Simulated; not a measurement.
# The substitutional impurity Rb_B in BP (F-43m) at charge −2, part 2 of 2

Wanted: the geometry of Rb_B at charge −2 in BP (F-43m), and the states that it brings. We take a cell of 54 host atoms with 1 B taken out and 1 Rb put in.

Plane-wave PAW DFT, r2SCAN; relaxation and single points of a defect supercell at fixed charge in a uniform background.

So far: The structure; Relaxing the atoms, r2SCAN.

### 3. Single point on the relaxed structure

Level of this step: plane-wave PAW DFT, r2SCAN; single point of a charged defect supercell on the structure relaxed with r2SCAN; PAW set soft_1.

This run also reports how far each state near the gap is spread, and the spin density at the nuclei.

File qm2_M2.point/input.yaml:

```yaml
crystal:
  checkpoint: "../qm2_M2.relax.run"
  host: checkpoint
total_charge: -2
basis:
  ecutwfc: 500
  xc_grid: 2
hamiltonian:
  xc: r2scan
  pseudopotentials: { kind: paw, paw: { folder: soft_1 } }
kpoints:
  mp_grid: { grid: [2, 2, 2], shift: [0.5, 0.5, 0.5] }
magnetization:
  spin_polarized: true
  initial_magnetization: 2
  spin_locking: { lock_magnetization: hard }
scf:
  occupations: { method: fixed }
  max_iter: 60
output:
  forces: true
  eigenvalues: true
  charged_corrections:
    epsilon: 9.31
    static_epsilon: 9.42
    defect_position: [0.666667, 0.333333, 0.666667]
  eigenstates: { localisation: true }
  populations: true
  efg: {}
checkpoint:
  read: "../qm2_M2.relax.run"
  write: "../qm2_M2.point.run"
  compress: false
  write_wavefunctions: false
  write_every: 100000
```

Started as:

```console
$ dft run input.yaml --threads 4 --pin off --max-ram 7536MiB --backend cpu --events-out ev --progress --plain --runs-dir out
```

Numbers of over 12 decimals in the logs are rounded to 6 here.

The log of the run:

```text
[...]
crystal.checkpoint: the structure is that of <dir>, a `relax` run, at its step 14: its result, under r2scan at a charge of -2 e; 54 atoms read, 0 with a starting moment; crystal.structure_sha256 for this input is
Rb: output.efg is read without spin–orbit coupling, which moves field gradients at and beside such atoms by some per cent and up to a factor of two; PAW files take it under magnetization.noncollinear and magnetization.spin_orbit
[...]
Crystal: 54 atoms, lattice volume = 630.129 Å³
Basis set: ecut = 500 eV, 16049 PW (Γ), exchange–correlation on 144×144×144 points (8 copies of the dense FFT grid, shifted against one another)
Bands: 167, of which v1, the nominal top of the filled ones, is band 112 counted from 1 (111 counted from 0)
Symmetry: 1 space group operations
[...]
k-points: 4 of 8 (time reversal used)
[...]
Stability of the state it starts from, as read at its close in the collinear treatment: not read, because the mixer in use, unlike msr1, does not test its closes by its own steps (another_mixer); its run was given moments
Starting moments: Σ|m| = 2 μB on 54 of 54 sites; this step starts from the density that it was given
[...]
SCF iter   1: F=—  HF=-27839.577654 eV  |F-HF|=—  |Δ(HF+E_count)|=         —  Δρ=3.29e-7 (↑3.04e-7 ↓3.29e-7)  dr2=2.42e-9  dr2_τ=1.30e-11  dr2_m=4.15e-11  M=2.000 μB ∫|m|=2.033 μB  β_m=1.20  ethr=3.42e-12  ⟨swp⟩=3.5  Hψ=3144  notcnv=0
[...]
SCF iter   2: F=-27839.577654 eV  HF=-27839.577654 eV  |F-HF|=1.20e-10  |Δ(HF+E_count)|=  4.40e-10  Δρ=2.44e-7 (↑2.32e-7 ↓2.44e-7)  dr2=1.41e-9  dr2_τ=6.50e-12  dr2_m=7.65e-12  M=2.000 μB ∫|m|=2.033 μB  ethr=1.08e-12  ⟨swp⟩=2.0  Hψ=2252  notcnv=0
SCF 1 converged in 2 iterations: F = -27839.577654 eV  dr2 = 1.41e-9
[...]
this state was not tested for a lower state beside it, because the mixer in use, unlike msr1, does not test its closes by its own steps (another_mixer; see scf.mixing.algorithm and scf.lower_state_search)
SCF converged after 2 iterations
Magnetization: 2.0000 μB (113.0000 up, 111.0000 down)
Absolute magnetization: 2.0345 μB (∫|ρ↑−ρ↓|, with the PAW one-centre terms)
[...]
Per-site moments (μB) at R_I (Å): [(0.00821894, 0.809458), (0.00916474, 0.788176), (0.00450485, 0.808276), [... 51 left out ...]
Free energy (F): -27839.577654 eV
[...]
Internal energy: -27839.577654 eV  (E = F + TS)
E sigma→0 (E₀):  -27839.577654 eV
Fermi energy:    10.935044 (↑ 11.468521, ↓ 10.390549) eV
[...]
--- Forces (eV/Å), atoms counted from 1 ---
  atom   1  B     -0.00142548     0.00174820    -0.00194766
  atom   2  P      0.00044374     0.00660260    -0.00372677
  [... 19 atoms left out ...]
  atom  22  P      0.00164311     0.00879642    -0.00102041
  [... 1 atom left out ...]
  atom  24  P      0.00133841    -0.00079482    -0.00178809
  atom  25  B     -0.00355269    -0.00187813    -0.00015067
  [... 2 atoms left out ...]
  atom  28  P      0.00259372    -0.00630516     0.00520917
  atom  29  B     -0.00021589    -0.00021351    -0.00196909
  [... 7 atoms left out ...]
  atom  37  B     -0.00486030    -0.00197628    -0.00076041
  [... 2 atoms left out ...]
  atom  40  P      0.00275250    -0.01092023    -0.00195330
  atom  41  B      0.00233479    -0.00686005     0.00120735
  [... 1 atom left out ...]
  atom  43  B     -0.00052195    -0.00238419     0.00352981
  [... 3 atoms left out ...]
  atom  47  Rb    -0.00454592     0.00373210    -0.00251251
  [... 7 atoms left out ...]
  max |Σ_I F_I| component: 5.21e-3 eV/Å
--- PAW observables at the nuclei: V_zz in 10²¹ V/m², potentials from the cell's mean, atoms counted from 1 ---
  [... 42 lines on atoms farther from the defect left out ...]
  atom  22  P  V_zz =    -6.078238   η = 0.1071   by run symmetry: allowed
            electrostatic potential = -1496.565959 V   contact ρ = 16085.871120 e/Å³   contact ρ_s (e/Å³): all electrons +0.762312, valence +0.721605
  [... 2 lines on atoms farther from the defect left out ...]
  atom  24  P  V_zz =   -10.679925   η = 0.0094   by run symmetry: allowed
[...]
atom  25  B  V_zz =    -0.396350   η = 0.7860   by run symmetry: allowed
[...]
atom  28  P  V_zz =    -3.718422   η = 0.3191   by run symmetry: allowed
[...]
atom  29  B  V_zz =    -0.301804   η = 0.8824   by run symmetry: allowed
[...]
atom  37  B  V_zz =    -0.326298   η = 0.9002   by run symmetry: allowed
[...]
atom  40  P  V_zz =    -5.929822   η = 0.1400   by run symmetry: allowed
[...]
atom  41  B  V_zz =    +0.259712   η = 0.7738   by run symmetry: allowed
[...]
atom  43  B  V_zz =    -0.392437   η = 0.7233   by run symmetry: allowed
[...]
atom  47  Rb V_zz =    -6.514827   η = 0.2059   by run symmetry: allowed
[...]
--- Charged-cell corrections in eV (Makov–Payne, q = -2.000 e, ε = 9.310 of the electrons, 9.420 with the ions) ---
[...]
E_corr1          = +1.042146  (monopole, q²α_M/2εL)
  F Makov-Payne    = n/a  (the rows are of the electrons' constant alone; dft place-levels tells what screens the charge)
[...]
--- Band table (eV; the first three rows and the last of 8) ---
[...]
[... further k-points left out ...]
--- Löwdin populations: 54 sites ---
  site symbol       q [e]    m [muB]
     0      B      3.6685     0.0236
     1      P      4.2540     0.0177
  [... 19 atoms left out ...]
    21      P      4.6319     0.1321
  [... 1 atom left out ...]
    23      P      4.8216     0.0209
    24      B      3.6943     0.0247
  [... 2 atoms left out ...]
    27      P      4.5936     0.2674
    28      B      3.7371     0.0691
  [... 7 atoms left out ...]
    36      B      3.6867     0.0376
  [... 2 atoms left out ...]
    39      P      4.6329     0.1420
    40      B      3.7273     0.0937
  [... 1 atom left out ...]
    42      B      3.6961     0.0229
  [... 3 atoms left out ...]
    46     Rb      8.0961     0.0164
  [... 7 atoms left out ...]
  spilling = 0.010496 (of n_electrons = 224.000000)
```

It took 54 s on 4 threads of Arm Neoverse V1, shared host; peak memory 3 GiB.

States next to the filling edge at the first k-point, on the run's own zero (eigenstates.tsv). The participation number counts the atoms that a state is spread over, of 54; bands count from 0.

```
spin  band  energy (eV)  occupation  participation  largest share on  share
down   105        8.500        1.00           39.4               B11   0.05
down   106        8.652        1.00           17.5               P24   0.17
down   107        8.854        1.00           41.6               P40   0.06
down   108        9.000        1.00           49.4               B29   0.03
down   109        9.972        1.00           14.6               P22   0.21
down   110       10.172        1.00           16.8               P24   0.17
down   111       10.402        0.00           19.4               P28   0.17
down   112       11.390        0.00           49.9               P20   0.03
down   113       11.405        0.00           47.7               P28   0.04
down   114       11.507        0.00           47.9               P14   0.04
down   115       11.679        0.00           43.3               P48   0.04
  up   107        8.780        1.00           44.8               P24   0.04
  up   108        8.933        1.00           48.7               P40   0.04
  up   109        9.745        1.00           13.6               P22   0.23
  up   110       10.018        1.00           20.5               P40   0.14
  up   111       10.056        1.00           12.2               P24   0.25
  up   112       11.300        1.00           49.4               P50   0.03
  up   113       11.337        0.00           48.4               P40   0.03
  up   114       11.440        0.00           48.0               P14   0.04
  up   115       11.617        0.00           43.3               P48   0.04
  up   116       11.662        0.00           42.3               P48   0.04
  up   117       11.904        0.00           45.9               P48   0.04
```

Under r2SCAN at the first k-point of a 2×2×2 shifted mesh, the highest filled state is spin up, spread over 49 of 54 atoms, and the lowest empty one, 0.90 eV below it, is spin down, spread over 19 of 54 atoms.

Löwdin populations of the atoms near the centre, and their excess over far atoms of the same element, which can also hold differences between inequivalent host sites (the log counts sites from 0):

```
atom  distance from the centre (Å)  electrons  excess
Rb47                          0.61      8.096       -
 P24                          2.11      4.822   0.533
 P28                          2.69      4.594   0.305
 P40                          2.76      4.633   0.344
 P22                          2.79      4.632   0.343
 B25                          3.22      3.694   0.028
 B37                          3.22      3.687   0.020
 B43                          3.23      3.696   0.030
```

The largest moments in the atoms' spheres: P28 0.08, P40 0.05, P22 0.04, B41 0.04, B5 0.04, B35 0.03 μB.

Isotropic hyperfine couplings from the contact spin densities (Fermi contact term with core polarisation, no dipolar part), the largest:

```
atom  isotope  distance from the centre (Å)  contact spin density (e/Å³)  A (MHz)
 P28      31P                          2.69                         1.40    188.3
 P40      31P                          2.76                         1.02    136.6
 P34      31P                          4.92                        0.794    106.5
 P22      31P                          2.79                        0.762    102.3
 P20      31P                          4.91                        0.748    100.4
  P2      31P                          4.91                        0.562     75.4
  P4      31P                          4.93                        0.551     74.0
 P16      31P                          4.92                        0.519     69.7
 P46      31P                          3.76                        0.485     65.0
  P6      31P                          3.76                        0.440     59.1
```

From the caveats of place-levels on the r2SCAN run of this state at a 2×2×2 shifted mesh, each cut to its opening words:

- charge −2 (2 μB): it parts from the run at its places by a charge that spreads by about 2.6 Å along one vector (1.4 Å or more is wide), by its potential at epsilon 9.31, taken [...]
- charge −2 (2 μB): its alignment with the host at atomic sites is doubtful: the mean over the far sites moves by +0.0792 eV from their farther parts to their nearer, more than [...]
- charge −2 (2 μB): its moments are held at its close (magnetization.spin_locking), by a field of 0.449 eV a Bohr magneton, and its energy and levels are of the state that this [...]
- charge −2 (2 μB): filled levels lie above empty ones at the fixed electron count
- charge −2 (2 μB): flagged: stability check not made

### 4. Summary of results

| Quantity | Value |
| --- | --- |
| charge | −2 |
| total moment | 2.00 μB, locked in the input |
| energy over the lowest state of this charge, uncorrected | 0.88 eV |
| energy gained in the first finished relaxation of this state as set up | 16.84 eV, from the randomly displaced start |
| largest displacement from the ideal sites | 0.83 Å |
| neighbours of Rb47 | P 2.61, P 2.62, P 2.63, P 2.72, B 2.77, B 2.80, B 2.83 Å |
| move of Rb47 off its site | 0.62 Å |
| highest filled state at the first k-point | spin up, spread over 49 of 54 atoms |
| lowest empty state at the first k-point | 0.90 eV below it, spin down, spread over 19 of 54 atoms |

**Reading.** At charge −2 the cell relaxes by 16.84 eV from its start (a figure that depends in part on that start) in its first finished relaxation; after the last one (r2SCAN) atoms stand up to 0.83 Å from the ideal sites; at the first k-point the highest filled state is spread over 49 of 54 atoms and the lowest empty one lies 0.90 eV below it. place-levels (r2SCAN) holds charge −2 at 0 μB (lowest) and 2 μB (0.86 eV over the lowest), and puts (−1/−2) at 1.49 eV (with band filling) above the valence top, with a gap of 1.41 eV. Another run of this charge, with another spin or start, lies 0.88 eV lower under r2SCAN at a 2×2×2 shifted mesh, so this is not the ground state. The energy fell by 16.838 eV from the randomly displaced start; against the sites as typed, P22 ends farthest off, by 0.83 Å, once the mean shift is taken out. Rb47 ends 0.61 Å from where it was put, so the defect's name tells the start alone. Under r2SCAN the spin or a carrier reads as spread out; as far as it is, those hyperfine couplings shrink as the cell grows and aren't those of a centre alone. What this leaves open: r2SCAN makes the gap too small and tends to spread out bound carriers.

[Logs are printed without paths, hosts, clocks, repeated set-up lines and the standing remarks that a program may print on its own settings, such as how far it seeks lower states.]

[Hosts, paths, dates, database ids (printed as entryN), source tags and the programs' standing remarks are cut or masked in the printed files.]

[A defect's name tells the site on which it was built; relaxed atoms can leave that site.]

[For some hosts the program warned that the k-mesh of the response run may be too coarse for force constants and the static dielectric constant; such warnings are not shown here.]
